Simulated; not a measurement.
Entries from a set of simulations; values are calculated unless marked as measured.

## Quasi-harmonic thermodynamics of GaP (F-43m)

The structure is cubic, space group F-43m (No. 216). The conventional cell has a = 5.451 Å, b = 5.451 Å, c = 5.451 Å, α = 90.00°, β = 90.00°, γ = 90.00°. Ga has 4 P at 2.36 Å nearest. Nearest to P lie 4 Ga at 2.36 Å. Farther neighbours are not listed.

```xyz
2
Lattice="0.0000 2.7257 2.7257 2.7257 0.0000 2.7257 2.7257 2.7257 0.0000" Properties=species:S:1:pos:R:3 pbc="T T T"
Ga    0.0000    0.0000    0.0000
P     1.3628    1.3628    1.3628
```

- method: DFT r2SCAN, scalar-relativistic, plane waves, PAW
- program: unnamed code
- settings of one run: cutoff 580 eV, 8×8×8 k-mesh, fixed occupations, highest temperature 800 K, menu sort level, 4×4×4 q-mesh
- cost: 4 runs, 38 min in all on 4 threads of Arm Neoverse V2, shared host (the runs of this entry)
- notes: The program’s warnings: phonon interpolation lacks quadrupole term and thermal expansion settings.
- settings of these figures: r2SCAN, 580 eV, k 8×8×8, q 4×4×4
- volume expansion coefficient at 298 K: 16.05 1e-6/K
- C_P at 298 K: 21.79 J/mol-atom/K
- entropy at 298 K: 25.62 J/mol-atom/K
- isothermal bulk modulus at 298 K: 84.73 GPa
- Grüneisen parameter at 298 K: 0.7690
- volume at 298 K: 20.39 Å³/atom
- principal linear expansion coefficients at 298 K: 5.35, 5.35, 5.35 1e-6/K

Near room temperature GaP expands by 16.0 × 10⁻⁶/K in volume by r2SCAN, with C_P = 21.8 J/(mol K) per mole of atoms and B_T = 84.7 GPa. C_P at room temperature is 87 % of the classical 3R an atom, so the stiffest modes are still partly frozen out.

[Logs are printed without paths, hosts, clocks, repeated set-up lines and the standing remarks that a program may print on its own settings, such as how far it seeks lower states.]

[Hosts, paths, dates, database ids (printed as entryN), source tags and the programs' standing remarks are cut or masked in the printed files.]

[A step with changed settings may run another functional than the one named; its input shows which.]
